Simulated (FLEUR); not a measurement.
# Fixed-spin-moment curve of CrPdO2 with FLEUR, part 2 of 2

Wanted: E(M) for CrPdO2, with its minima.

FLEUR MaX-R8.1; PBE; all-electron FLAPW, Dirac cores, scalar-relativistic bands.

So far, magnetization (μB): step 2 (the free run) 2.85.

**4. Moment fixed at 2.566 μB**

Two Fermi energies hold the total moment; the run starts from the free run's density.

Input file inp.xml:

```
<?xml version="1.0" encoding="UTF-8" standalone="no"?>
<fleurInput fleurInputVersion="0.39">
   <comment>
      CrPdO2
   </comment>
   <calculationSetup>
      <cutoffs Kmax="4.4" Gmax="13.2" GmaxXC="13.2" numbands="0"/>
      <scfLoop itmax="130" minDistance="0.00002" maxIterBroyd="15" imix="Anderson" alpha="0.05" precondParam="0.0" spinf="2.0" sdNocoIR="T"/>
      <coreElectrons ctail="T" frcor="F" kcrel="0" coretail_lmax="0"/>
      <xcFunctional name="pbe" relativisticCorrections="F"/>
      <magnetism jspins="2" fixed_moment="2.566"/>
      <soc l_soc="F" theta="0.0" phi="0.0" spav="F"/>
      <expertModes spex="0" secvar="F"/>
      <geometryOptimization l_f="F" forcealpha="1.0" forcemix="BFGS" epsdisp="0.00001" epsforce="0.00001"/>
      <ldaU l_linMix="F" mixParam="0.05" spinf="1.0"/>
   </calculationSetup>
   <cell>
      <bzIntegration valenceElectrons="42.0" mode="hist" fermiSmearingEnergy="0.00183747">
         <kPointListSelection listName="default-1"/>
         <xi:include xmlns:xi="http://www.w3.org/2001/XInclude" href="kpts.xml"> </xi:include>
      </bzIntegration>
      <xi:include xmlns:xi="http://www.w3.org/2001/XInclude" href="sym.xml"> </xi:include>
      <bulkLattice scale="1.0">
         <bravaisMatrix>
            <row-1>    2.7817832282459318     1.6060632955983400    11.3750129740966681</row-1>
            <row-2>   -2.7817832282459318     1.6060632955983400    11.3750129740966681</row-2>
            <row-3>    0.0000000000000000    -3.2121265913667556    11.3750129740777712</row-3>
         </bravaisMatrix>
      </bulkLattice>
   </cell>
   <atomSpecies>
      <species name="Chromium (3.000" element="Cr" atomicNumber="24">
         <mtSphere radius="2.32" gridPoints="767" logIncrement="0.016"/>
         <atomicCutoffs lmax="8" lnonsphr="6"/>
         <electronConfig flipSpins="F">
            <coreConfig>(1s1/2) (2s1/2) (2p1/2) (2p3/2)</coreConfig>
            <valenceConfig>(3s1/2) (3p1/2) (3p3/2) (4s1/2) (3d3/2) (3d5/2)</valenceConfig>
            <stateOccupation state="(4s1/2)" spinUp="0.5" spinDown="0.5"/>
            <stateOccupation state="(3d3/2)" spinUp="1.0" spinDown="1.0"/>
            <stateOccupation state="(3d5/2)" spinUp="3.0" spinDown="0.0"/>
         </electronConfig>
         <energyParameters s="4" p="4" d="3" f="4"/>
         <lo type="SCLO" l="0" n="3" eDeriv="0"/>
         <lo type="SCLO" l="1" n="3" eDeriv="0"/>
      </species>
      <species name="Palladium (Pd)" element="Pd" atomicNumber="46">
         <mtSphere radius="2.39" gridPoints="791" logIncrement="0.016"/>
         <atomicCutoffs lmax="8" lnonsphr="6"/>
         <electronConfig flipSpins="F">
            <coreConfig>(1s1/2) (2s1/2) (2p1/2) (2p3/2) (3s1/2) (3p1/2) (3p3/2) (4s1/2) (3d3/2) (3d5/2)</coreConfig>
            <valenceConfig>(4p1/2) (4p3/2) (5s1/2) (4d3/2) (4d5/2)</valenceConfig>
            <stateOccupation state="(5s1/2)" spinUp="0.500000" spinDown="0.500000"/>
            <stateOccupation state="(4d3/2)" spinUp="1.800000" spinDown="1.800000"/>
            <stateOccupation state="(4d5/2)" spinUp="2.700000" spinDown="2.700000"/>
         </electronConfig>
         <energyParameters s="5" p="5" d="4" f="4"/>
         <lo type="SCLO" l="1" n="4" eDeriv="0"/>
      </species>
      <species name="Oxygen (O)" element="O" atomicNumber="8">
         <mtSphere radius="1.31" gridPoints="433" logIncrement="0.024"/>
         <atomicCutoffs lmax="6" lnonsphr="4"/>
         <electronConfig flipSpins="F">
            <coreConfig>(1s1/2)</coreConfig>
            <valenceConfig>(2s1/2) (2p1/2) (2p3/2)</valenceConfig>
            <stateOccupation state="(2p1/2)" spinUp="0.666667" spinDown="0.666667"/>
            <stateOccupation state="(2p3/2)" spinUp="1.333333" spinDown="1.333333"/>
         </electronConfig>
         <energyParameters s="2" p="2" d="3" f="4"/>
      </species>
   </atomSpecies>
   <atomGroups>
      <atomGroup species="Chromium (3.000">
         <relPos label="                   1">1.000/2.000 1.000/2.000 1.000/2.000</relPos>
         <force calculate="T" relaxXYZ="TTT"/>
      </atomGroup>
      <atomGroup species="Palladium (Pd)">
         <relPos label="                   2">.0000000000 .0000000000 .0000000000</relPos>
         <force calculate="T" relaxXYZ="TTT"/>
      </atomGroup>
      <atomGroup species="Oxygen (O)">
         <relPos label="                   3">-.1113259100 -.1113259100 -.1113259100</relPos>
         <relPos label="                   4">.1113259100 .1113259100 .1113259100</relPos>
         <force calculate="T" relaxXYZ="TTT"/>
      </atomGroup>
   </atomGroups>
   <output dos="F" band="F" slice="F">
      <bandDOS minEnergy="-.5*Htr" maxEnergy="0.5*Htr" sigma="0.015" storeEVData="T"/>
      <plotting iplot="0" polar="F">
         <plot TwoD="T" vec1="  1.0  0.0  0.0" vec2="  0.0  1.0  0.0" vec3="  0.0  0.0  1.0" zero="  0.0  0.0  0.0" file="plot"/>
      </plotting>
      <moessbauerParams electricFieldGradient="F" isomerShift="F" coreHyperfine="F" valenceHyperfine="F"/>
   </output>
</fleurInput>
```

Run with:

```
$ OMP_NUM_THREADS=1 mpirun -n 4 fleur_MPI > fleur.log
```

What it wrote:

```text
[banner, memory and clock lines left out]
Welcome to FLEUR        (www.flapw.de)
      MaX-Release 8.1          (www.max-centre.eu)

 ========== k-point set info ==========
 Selected k-point list: default-1
 k-point list type: mesh
 0 x 0 x 0
 Number of k points: 68

 [... set-up left out ...]
 Iteration:     1   Distance:       2.72937013 me/bohr^3
 Iteration:     2   Distance:       2.68463834 me/bohr^3
 Iteration:     3   Distance:       2.55814334 me/bohr^3
 Iteration:     4   Distance:       0.40804524 me/bohr^3
 Iteration:     5   Distance:       0.27018512 me/bohr^3
 Iteration:     6   Distance:       0.20391467 me/bohr^3
 Iteration:     7   Distance:       0.13991491 me/bohr^3
 Iteration:     8   Distance:       0.07233086 me/bohr^3
[... lines left out ...]
 Iteration:    14   Distance:       0.00044611 me/bohr^3
 Iteration:    15   Distance:       0.00013463 me/bohr^3
 Iteration:    16   Distance:       0.00007304 me/bohr^3
 Iteration:    17   Distance:       0.00006562 me/bohr^3
 Iteration:    18   Distance:       0.00003455 me/bohr^3
 Iteration:    19   Distance:       0.00001756 me/bohr^3

 ********************************************************************
 Run finished successfully
 Stop message:
   all done
 ********************************************************************

--- out.xml (last complete iteration) ---
<iteration numberForCurrentRun="   19" overallNumber="   46">
         [... left out ...]
         <bandgap value="0.0072373365" units="eV"/>
         <sumValenceSingleParticleEnergies value="-8.7558889337" units="Htr"/>
         <bandgap value="0.0074633077" units="eV"/>
         <sumValenceSingleParticleEnergies value="-17.8468447749" units="Htr"/>
         <FermiEnergy value="0.3385473562" units="Htr"/>
         <FixedTotalMoment fermiEnergyUp="0.3268328668" fermiEnergyDown="0.3385473562" units="Htr"/>
         [... left out ...]
         <magneticMomentsInMTSpheres units="muBohr">
            <globalMagMoment atomType="1" vec="0.00000   0.00000   2.64559"/>
            <globalMagMoment atomType="2" vec="0.00000   0.00000  -0.17036"/>
            <globalMagMoment atomType="3" vec="0.00000   0.00000  -0.00900"/>
         </magneticMomentsInMTSpheres>
         [... left out ...]
         <totalEnergy value="    -6248.4677210083" units="Htr">
            <sumOfEigenvalues value="    -3699.3205187513">
               <coreElectrons value="-3681.4736739764"/>
               <valenceElectrons value="-17.8468447749"/>
            </sumOfEigenvalues>
         [... left out ...]
            <freeEnergy value="-6248.4685581164"/>
            <extrapolationTo0K value="-6248.4681395624"/>
         </totalEnergy>
         <densityConvergence units="me/bohr^3">
            <chargeDensity spin="1" distance="0.0000093456"/>
            <chargeDensity spin="2" distance="0.0000130869"/>
            <overallChargeDensity distance="0.0000144520"/>
            <spinDensity distance="0.0000175600"/>
         </densityConvergence>
      </iteration>
```

The job ended after 90 s (4 MPI ranks of Intel Xeon Platinum 8259CL at 2.50GHz (Skylake/Cascade Lake), shared host; peak memory 0.35 GiB).

Read from the output:

| Item | Value |
| --- | --- |
| magnetization | 2.566 μB |

Its energy lies +34.1 meV a cell from the free run's.

**5. Moment fixed at 3.208 μB**

Edit inp.xml of step 4 so:

```diff
@@ -10,3 +10,3 @@
       <xcFunctional name="pbe" relativisticCorrections="F"/>
-      <magnetism jspins="2" fixed_moment="2.566"/>
+      <magnetism jspins="2" fixed_moment="3.208"/>
       <soc l_soc="F" theta="0.0" phi="0.0" spav="F"/>
```

What it wrote:

```text
[banner, memory and clock lines left out]
Welcome to FLEUR        (www.flapw.de)
      MaX-Release 8.1          (www.max-centre.eu)

 ========== k-point set info ==========
 Selected k-point list: default-1
 k-point list type: mesh
 0 x 0 x 0
 Number of k points: 68

 [... set-up left out ...]
 Iteration:     1   Distance:       3.37605013 me/bohr^3
 Iteration:     2   Distance:       3.24860749 me/bohr^3
 Iteration:     3   Distance:       2.82757067 me/bohr^3
 Iteration:     4   Distance:       0.70109071 me/bohr^3
 Iteration:     5   Distance:       0.38489635 me/bohr^3
[...]
<sumOfEigenvalues value="    -3699.4583010594">
               <coreElectrons value="-3681.6165285513"/>
               <valenceElectrons value="-17.8417725081"/>
            </sumOfEigenvalues>
         [... left out ...]
            <freeEnergy value="-6248.4677662914"/>
            <extrapolationTo0K value="-6248.4675636295"/>
         </totalEnergy>
         <densityConvergence units="me/bohr^3">
            <chargeDensity spin="1" distance="0.0000065759"/>
            <chargeDensity spin="2" distance="0.0000033009"/>
            <overallChargeDensity distance="0.0000076869"/>
            <spinDensity distance="0.0000070135"/>
         </densityConvergence>
      </iteration>
```

Elapsed: 94 s, on 4 MPI ranks; peak memory 0.34 GiB.

Numbers from this step:

```
magnetization : 3.208 μB
```

Its energy lies +55.6 meV a cell from the free run's.

**6. Moment fixed at 1.925 μB**

Edit inp.xml of step 5 so:

```diff
@@ -10,3 +10,3 @@
       <xcFunctional name="pbe" relativisticCorrections="F"/>
-      <magnetism jspins="2" fixed_moment="3.208"/>
+      <magnetism jspins="2" fixed_moment="1.925"/>
       <soc l_soc="F" theta="0.0" phi="0.0" spav="F"/>
```

What it wrote:

```text
[banner, memory and clock lines left out]
Welcome to FLEUR        (www.flapw.de)
      MaX-Release 8.1          (www.max-centre.eu)

 ========== k-point set info ==========
 Selected k-point list: default-1
 k-point list type: mesh
 0 x 0 x 0
 Number of k points: 68

 [... set-up left out ...]
 Iteration:     1   Distance:       8.68554201 me/bohr^3
 Iteration:     2   Distance:       8.26309608 me/bohr^3
 Iteration:     3   Distance:       7.80664172 me/bohr^3
 Iteration:     4   Distance:       1.31353930 me/bohr^3
 Iteration:     5   Distance:       0.99848465 me/bohr^3
[...]
<sumOfEigenvalues value="    -3699.2470948396">
               <coreElectrons value="-3681.3852198091"/>
               <valenceElectrons value="-17.8618750305"/>
            </sumOfEigenvalues>
         [... left out ...]
            <freeEnergy value="-6248.4618705183"/>
            <extrapolationTo0K value="-6248.4613951112"/>
         </totalEnergy>
         <densityConvergence units="me/bohr^3">
            <chargeDensity spin="1" distance="0.0000103518"/>
            <chargeDensity spin="2" distance="0.0000071997"/>
            <overallChargeDensity distance="0.0000118850"/>
            <spinDensity distance="0.0000132943"/>
         </densityConvergence>
      </iteration>
```

It took 1.8 min on 4 MPI ranks; peak memory 0.32 GiB.

This step gave:

```yaml
magnetization: 1.925 μB
```

Its energy lies +216.0 meV a cell from the free run's.

**7. E(M)**

The other moments were run in the same way.

Table of energy over the lowest by total spin moment:

```tsv
total spin moment (μB a cell)	energy over the lowest (meV a cell)
0.00	1032
0.64	915
1.28	634
1.93	216
2.57	34.1
2.85	0
3.21	55.6
3.85	427
```

Moment, largest sphere moment against total spin moment:

```tsv
total spin moment (μB a cell)	moment, largest sphere moment (μB)
0.00	0
0.64	0.990
1.28	1.83
1.93	2.46
2.57	2.65
2.85	2.70
3.21	2.73
3.85	2.79
```

**8. Results**

* moment of the free run: 2.85 μB a cell
* moment of the lowest point: 2.85 μB a cell
* energy of the spinless run: 1032 meV a cell over the lowest

In words: The lowest point lies 1032 meV a cell under the spinless run, in free energy at a smearing of 0.05 eV. The point at zero is the spinless run. Opposed orders, which also have no total moment, were not run.

[Logs and program files are shortened in this print: banners, set-up blocks, solver, clock and traceback lines can be left out without a mark of their own.]

[Logs are printed without paths, hosts, clocks, repeated set-up lines and the standing remarks that a program may print on its own settings, such as how far it seeks lower states.]

[Hosts, paths, dates, database ids (printed as entryN), source tags and the programs' standing remarks are cut or masked in the printed files.]

[Where a cell is said to come from a database of computed structures, the database is the Materials Project.]
